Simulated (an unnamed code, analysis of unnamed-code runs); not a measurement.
# V_C-Ir_B (0) in a 60-atom cell of MgB2C2 (Pnnm), part 2 of 2

How does the lattice of MgB2C2 (Pnnm) respond to V_C-Ir_B at charge 0, and which states lie at the filling edge? The model is a cell of 60 host atoms with 1 site emptied and 1 Ir put on a site of the host.

unnamed code; plane-wave PAW DFT, PBEsol; relaxation and single points of a defect supercell.

So far: The starting structure; Relaxing the atoms, PBEsol.

### Step 3. Single point

Level of this step: plane-wave PAW DFT, PBEsol; single point of a neutral defect supercell on the structure relaxed with PBEsol; PAW set soft_1 (unnamed code).

This run also reports how far each state near the gap is spread, and the spin density at the nuclei.

Input file q0_M2.point/input.yaml:

```yaml
crystal:
  checkpoint: "../q0_M2.relax_smeared.run"
  host: checkpoint
basis:
  ecutwfc: 420
  xc_grid: 2
hamiltonian:
  xc: pbesol
  pseudopotentials: { kind: paw, paw: { folder: soft_1 }, xc_functional: pbe }
kpoints:
  mp_grid: { grid: [1, 1, 1] }
magnetization:
  spin_polarized: true
  initial_magnetization: 2
  spin_locking: { lock_magnetization: hard }
scf:
  occupations: { method: fermi_dirac, width: 0.01 }
  max_iter: 100
output:
  forces: true
  eigenvalues: true
  charged_corrections:
    epsilon: [10.49, 6.47, 9.36]
    static_epsilon: [15.97, 10.3, 13.23]
    defect_position: [0.597848, 0.64776, 0.5]
  eigenstates: { localisation: true }
  populations: true
  efg: {}
  band_densities: [{ bands: [v1, v1] }, { bands: [c1, c1] }]
  write_density: true
  write_potential: true
  volumetric_format: npy
  elf: true
checkpoint:
  read: "../q0_M2.relax_smeared.run"
  write: "../q0_M2.point.run"
  compress: false
  write_wavefunctions: false
  write_every: 100000
```

On the command line:

```bash
> dft run input.yaml --threads 4 --pin off --max-ram 7536MiB --backend cpu --events-out ev --progress --plain --runs-dir out
```

Numbers of over 12 decimals in the logs are rounded to 6 here.

What it wrote:

```text
[...]
crystal.checkpoint: the structure is that of <dir>, a `relax` run, at its step 9: its result, under pbesol at a charge of 0 e; 59 atoms read, 0 with a starting moment; crystal.structure_sha256 for this input is
Ir: output.efg is read without spin–orbit coupling, which moves field gradients at and beside such atoms by some per cent and up to a factor of two; PAW files take it under magnetization.noncollinear and magnetization.spin_orbit
[...]
Crystal: 59 atoms, lattice volume = 549.435 Å³
Basis set: ecut = 420 eV, 10723 PW (Γ), exchange–correlation on 120×120×120 points (8 copies of the dense FFT grid, shifted against one another)
Bands: 209, of which v1, the nominal top of the filled ones, is band 149 counted from 1 (148 counted from 0)
Symmetry: 1 space group operations
[...]
k-points: 1
[...]
Starting moments: Σ|m| = 2 μB on 59 of 59 sites; this step starts from the density that it was given
[...]
SCF iter   1: F=—  HF=-43935.001111 eV  |F-HF|=—  |Δ(HF+E_count)|=         —  Δρ=1.01e-6 (↑5.57e-7 ↓1.01e-6)  dr2=3.00e-8  dr2_m=4.83e-10  M=2.000 μB ∫|m|=2.111 μB  β_m=0.30  ethr=3.19e-11  ⟨swp⟩=3.5  Hψ=1007  notcnv=0
[...]
SCF iter   2: F=-43935.001110 eV  HF=-43935.001111 eV  |F-HF|=8.08e-10  |Δ(HF+E_count)|=   2.86e-9  Δρ=3.18e-7 (↑2.39e-7 ↓3.18e-7)  dr2=2.16e-9  dr2_m=4.19e-11  M=2.000 μB ∫|m|=2.111 μB  ethr=1.01e-11  ⟨swp⟩=7.0  Hψ=1894  notcnv=0
SCF 1 converged in 2 iterations: F = -43935.001110 eV  dr2 = 2.16e-9
[...]
SCF converged after 2 iterations
Magnetization: 2.0000 μB (150.0000 up, 148.0000 down)
Absolute magnetization: 2.1110 μB (∫|ρ↑−ρ↓|, with the PAW one-centre terms)
[...]
Per-site moments (μB) at R_I (Å): [(0.000649996, 0.941441), (0.000402605, 0.951971), (0.00175062, 0.949327), [... 56 left out ...]
Free energy (F): -43935.001110 eV
[...]
Internal energy: -43935.001110 eV  (E = F + TS)
E sigma→0 (E₀):  -43935.001110 eV
Fermi energy:    8.851102 (↑ 9.354756, ↓ 8.407158) eV
[...]
--- Forces (eV/Å), atoms counted from 1 ---
  atom   1  Mg    -0.00043447    -0.00021186    -0.00076987
  atom   2  Mg     0.00075051     0.00142746     0.00006111
  [... 11 atoms left out ...]
  atom  14  C     -0.00290904     0.00105874     0.00223422
  [... 7 atoms left out ...]
  atom  22  Mg     0.00071417     0.00052491     0.00015404
  [... 1 atom left out ...]
  atom  24  Mg     0.00093931     0.00029944     0.00263697
  [... 3 atoms left out ...]
  atom  28  Ir     0.00484845     0.00145571     0.00446297
  atom  29  B     -0.00014758    -0.00122883    -0.00676608
  [... 9 atoms left out ...]
  atom  39  C      0.00089550    -0.00355859    -0.00334900
  [... 3 atoms left out ...]
  atom  43  Mg    -0.00002495     0.00072063     0.00013943
  [... 4 atoms left out ...]
  atom  48  B      0.00374501    -0.00473003     0.00471951
  [... 4 atoms left out ...]
  atom  53  C     -0.00354143     0.00296358    -0.00246956
  [... 5 atoms left out ...]
  atom  59  C      0.00088613    -0.00003944    -0.00014930
  max |Σ_I F_I| component: 9.06e-6 eV/Å
--- PAW observables at the nuclei: V_zz in 10²¹ V/m², potentials from the cell's mean, atoms counted from 1 ---
  [... 26 lines on atoms farther from the defect left out ...]
  atom  14  C  V_zz =    +2.551193   η = 0.1200   by run symmetry: allowed
            electrostatic potential = -416.142280 V   contact ρ = 861.197524 e/Å³   contact ρ_s (e/Å³): all electrons +0.112162, valence +0.185858
  [... 14 lines on atoms farther from the defect left out ...]
  atom  22  Mg V_zz =    -0.729880   η = 0.0504   by run symmetry: allowed
[...]
atom  24  Mg V_zz =    -1.744732   η = 0.5530   by run symmetry: allowed
[...]
atom  28  Ir V_zz =   +63.764134   η = 0.7884   by run symmetry: allowed
[...]
atom  29  B  V_zz =    +2.887976   η = 0.2175   by run symmetry: allowed
[...]
atom  39  C  V_zz =    +2.797155   η = 0.4843   by run symmetry: allowed
[...]
atom  43  Mg V_zz =    -1.744284   η = 0.5520   by run symmetry: allowed
[...]
atom  48  B  V_zz =    +2.888007   η = 0.2179   by run symmetry: allowed
[...]
atom  53  C  V_zz =    +2.551489   η = 0.1199   by run symmetry: allowed
[...]
atom  59  C  V_zz =    +2.798163   η = 0.4852   by run symmetry: allowed
[...]
--- Band table (eV) ---
[...]
--- Löwdin populations: 59 sites ---
  site symbol       q [e]    m [muB]
     0     Mg      8.3199    -0.0013
     1     Mg      8.3165    -0.0010
  [... 11 atoms left out ...]
    13      C      4.6083     0.0752
  [... 7 atoms left out ...]
    21     Mg      8.3668     0.0000
  [... 1 atom left out ...]
    23     Mg      8.3974     0.0072
  [... 3 atoms left out ...]
    27     Ir     16.7005     0.3563
    28      B      3.4431     0.1649
  [... 9 atoms left out ...]
    38      C      4.7535     0.1982
  [... 3 atoms left out ...]
    42     Mg      8.3975     0.0072
  [... 4 atoms left out ...]
    47      B      3.4431     0.1650
  [... 4 atoms left out ...]
    52      C      4.6082     0.0752
  [... 5 atoms left out ...]
    58      C      4.7534     0.1983
  spilling = 0.005422 (of n_electrons = 298.000000)
--- Band densities, each state counted as filled ---
  window                                       electrons  max residual (eV)  cut levels
  bands: [v1, v1]                    1.000000 + 1.000000             3.5e-5           0
  bands: [c1, c1]                    1.000000 + 1.000000             2.7e-5           0
```

Run time: 11 s. Hardware: 4 threads of Arm Neoverse V1, shared host; peak memory 0.96 GiB; 39 s of CPU time.

From eigenstates.tsv, first k-point; energies on the run's zero. The participation number counts the atoms that a state is spread over, of 59; bands count from 0.

```tsv
spin	band	energy (eV)	occupation	participation	largest share on	share
down	142	7.441	1.00	15.5	Ir28	0.18
down	143	7.680	1.00	27.9	Ir28	0.07
down	144	7.870	1.00	25.0	C34	0.05
down	145	7.955	1.00	9.9	Ir28	0.29
down	146	7.957	1.00	13.1	Ir28	0.25
down	147	8.221	1.00	8.9	Ir28	0.31
down	148	8.593	0.00	14.9	Ir28	0.23
down	149	9.440	0.00	14.5	Ir28	0.14
down	150	9.649	0.00	25.8	Ir28	0.11
down	151	10.047	0.00	34.5	B6	0.05
down	152	10.207	0.00	45.6	B9	0.06
up	144	7.737	1.00	10.0	Ir28	0.29
up	145	7.837	1.00	13.1	Ir28	0.24
up	146	7.853	1.00	27.5	C36	0.05
up	147	8.117	1.00	10.0	Ir28	0.29
up	148	8.406	1.00	26.7	Ir28	0.14
up	149	9.109	1.00	13.2	Ir28	0.14
up	150	9.601	0.00	25.5	Ir28	0.12
up	151	9.983	0.00	33.9	B6	0.05
up	152	10.169	0.00	46.2	B9	0.06
up	153	10.442	0.00	23.8	B27	0.09
up	154	10.953	0.00	30.3	B30	0.06
```

Under PBEsol at the zone centre alone, the highest filled state is spin up, spread over 13 of 59 atoms, and the lowest empty one, 0.52 eV below it, is spin down, spread over 15 of 59 atoms.

Valence electrons by atom (Löwdin), nearest atoms first, with the excess over far atoms of the same element, which can also hold differences between inequivalent host sites (the log counts sites from 0):

```tsv
atom	distance from the centre (Å)	electrons	excess
Ir28	0.32	16.700	-
B48	2.05	3.443	0.282
B29	2.05	3.443	0.282
C59	2.15	4.753	0.143
C39	2.15	4.754	0.143
Mg43	2.29	8.397	0.075
Mg24	2.29	8.397	0.075
Mg22	2.76	8.367	0.045
```

The largest moments in the atoms' spheres: Ir28 0.23, C59 0.09, C39 0.09, B48 0.05, B29 0.05, C14 0.05 μB.

Contact couplings A = (2/3) μ0 ge μB gN μN ρs / (2S h), for each element's most abundant magnetic isotope:

```tsv
atom	isotope	distance from the centre (Å)	contact spin density (e/Å³)	A (MHz)
B29	11B	2.05	0.229	24.4
B48	11B	2.05	0.229	24.4
C59	13C	2.15	0.234	19.5
C39	13C	2.15	0.234	19.5
B8	11B	2.94	0.109	11.6
B47	11B	2.94	0.109	11.6
C14	13C	2.92	0.112	9.3
C53	13C	2.92	0.112	9.3
Ir28	193Ir	0.32	-1.05	-6.8
B9	11B	4.42	-0.0191	-2.0
```

Spin density in the ab plane at fractional z = 0.500, through the centre, with atoms of Mg and B and Ir and C within 0.45 Å of it.

Ten even steps from '_' (0.00 e/Å³) to '@' (0.24 e/Å³), each cell a mean:
```
________________________________________________
________________________________________________
________________________________________________
..____________________________________________..
________________________________________________
..______________________::--..__________________
..______________________--@@##__________________
________________________..++**..________________
______________________________--++==..__________
________________________________++##--__________
________________________________..--::__________
__________________________________....__________
________________________________________________
________________________________________________
________________________________________________
______________________..________________________
________________________________________________
______________________________________________..
________________________..______________________
__..____________________________________________
________________________________________________
________________________________________________
________________________________________________
________________________________________________
```
Columns run along a (8.5 Å), rows up along b (8.5 Å). Atoms in or near the plane, at fractional coordinates: Mg at (0.99, 0.51), Mg at (0.50, 0.00), B at (0.30, 0.42), B at (0.81, 0.93), B at (0.20, 0.07), Ir at (0.63, 0.66), C at (0.01, 0.22), C at (0.49, 0.28), C at (0.00, 0.78).

Valence density in the ab plane at fractional z = 0.500, through the centre, with atoms of Mg and B and Ir and C within 0.45 Å of it. It is the smooth field of the valence electrons, not physical close to the nuclei.

Ten steps, logarithmic in the rise over the least value, from '0' (0 e/Å³) to '9' (23 e/Å³), each cell a mean:
```
000011111027983112222111
110000110002551012222221
210000000001111001123333
321000000011111100112344
432100000011222210001244
443100000012345421000134
333100000011367753100013
222100000001367774200011
111100000001257876310001
100000000001135775311133
720011110000113443211268
961112211000011222111169
861112222110000011110037
431012222221100000000002
100001223332210000000011
110000122344321000000122
321000012344432000000123
432100001234442100000134
443210000123432100000134
444321000012222100000023
333322100001111000000012
122322210013210000000001
111222221147730011110000
001122221159971112221100
```
Columns run along a (8.5 Å), rows up along b (8.5 Å). Atoms in or near the plane, at fractional coordinates: Mg at (0.99, 0.51), Mg at (0.50, 0.00), B at (0.30, 0.42), B at (0.81, 0.93), B at (0.20, 0.07), Ir at (0.63, 0.66), C at (0.01, 0.22), C at (0.49, 0.28), C at (0.00, 0.78).

ELF in the ab plane at fractional z = 0.500, through the centre, with atoms of Mg and B and Ir and C within 0.45 Å of it. It is the smooth field of the valence electrons, not physical close to the nuclei.

Ten even steps from '_' (0.01) to '@' (0.91), each cell a mean:
```
==--::----------..____::::--....====::__::++**++
**++::....::::..______..::::..__--==..__..**%%##
%%##==::____________............::--::__--%%@@%%
**##**--__________..::========--....::--**@@@@**
..++##++..________::--======++==--....--**@@%%--
..==##++::______..::------==++++==::....--**##==
******++::______..--------++****++--::....==**##
****++--..________::==----++++++++==::::....--**
----::..__________::====--==++++**++----::____..
____________..____..--++++==++****++----::__..::
--..____..::::::::..::==++++==++++--::--::..--::
::::__..--==--------::::--++++----::::::..__::..
::--__..====::..::++++----------::........__..::
::..__..====..__::######++--::......__________..
..____..--==..__==@@@@%%##**--..____________..::
**==::....::----##@@@@****##++::________..::==**
####++::__..::==##@@##::::**##==..______::==**##
::**##++::____::++%%##::..++##==..______--**##==
__==%%%%++::____::**##**++****==..______::++##--
--**@@@@##==::....::++####**++::________..==****
##%%@@@@==::----..__..::--==::____________::++##
##%%%%**..__--++::__......__________........--++
++****==____::++--__::----..____..::----::::::--
--======::..--==--__::::..--__..--==------------
```
Columns run along a (8.5 Å), rows up along b (8.5 Å). Atoms in or near the plane, at fractional coordinates: Mg at (0.99, 0.51), Mg at (0.50, 0.00), B at (0.30, 0.42), B at (0.81, 0.93), B at (0.20, 0.07), Ir at (0.63, 0.66), C at (0.01, 0.22), C at (0.49, 0.28), C at (0.00, 0.78).

From the caveats of place-levels on the PBEsol run of this state at the zone centre alone, each cut to its opening words:

- charge 0 (2 μB): its only k-point is the zone centre, where a defect's energies can be off by tenths of an eV or more
- charge 0 (2 μB): its displacements don't fall off away from the defect: farther atoms stand 0.028 Å off the host's places
- charge 0 (2 μB): its moments are held at its close (magnetization.spin_locking), by a field of 0.258 eV a Bohr magneton, and its energy and levels are of the state that this [...]
- charge 0 (2 μB): flagged: stability check not made

### Step 4. Outcome

```yaml
charge: 0
total_moment: 2.00 μB, locked in the input
energy_over_the_lowest_state_of_this_charge_uncorrected: 0.93 eV
energy_gained_in_the_first_finished_relaxation_of_this_state_as_set_up: 10.05 eV, from the randomly displaced start
largest_displacement_from_the_ideal_sites: 0.68 Å
atoms_nearest_to_the_centre: Ir 0.32, B 2.05, B 2.05, C 2.15, C 2.15, Mg 2.29, Mg 2.29 Å
highest_filled_state_at_the_first_k_point: spin up, spread over 13 of 59 atoms
lowest_empty_state_at_the_first_k_point: 0.52 eV below it, spin down, spread over 15 of 59 atoms
largest_contact_hyperfine_coupling: 24 MHz (11B, B29)
```

What this shows: At charge 0 the cell relaxes by 10.05 eV from its start (a figure that depends in part on that start) in its first finished relaxation; after the last one (PBEsol) atoms stand up to 0.68 Å from the ideal sites; at the first k-point the highest filled state is spread over 13 of 59 atoms and the lowest empty one lies 0.52 eV below it. place-levels (PBEsol) holds charge 0 at 0 μB (lowest) and 2 μB (0.93 eV over the lowest), and puts (0/−1) at 1.12 eV above the valence top, with a gap of 1.25 eV. Another run of this charge, with another spin or start, lies 0.93 eV lower under PBEsol at the zone centre alone, so this is not the ground state. The energy fell by 10.048 eV from the randomly displaced start; against the sites as typed, Ir28 ends farthest off, by 0.68 Å, once the mean shift is taken out. Keep in mind: sampling at the zone centre alone can move energies of charged and open-shell states by tenths of an eV or more in cells of this size; the images are only 8.3 Å apart; PBEsol makes the gap too small and tends to spread out bound carriers; spin–orbit coupling, which can matter with heavy atoms, is left out.

[Logs are printed without paths, hosts, clocks, repeated set-up lines and the standing remarks that a program may print on its own settings, such as how far it seeks lower states.]

[Hosts, paths, dates, database ids (printed as entryN), source tags and the programs' standing remarks are cut or masked in the printed files.]

[A defect's name tells the site on which it was built; relaxed atoms can leave that site.]

[For some hosts the program warned that the k-mesh of the response run may be too coarse for force constants and the static dielectric constant; such warnings are not shown here.]
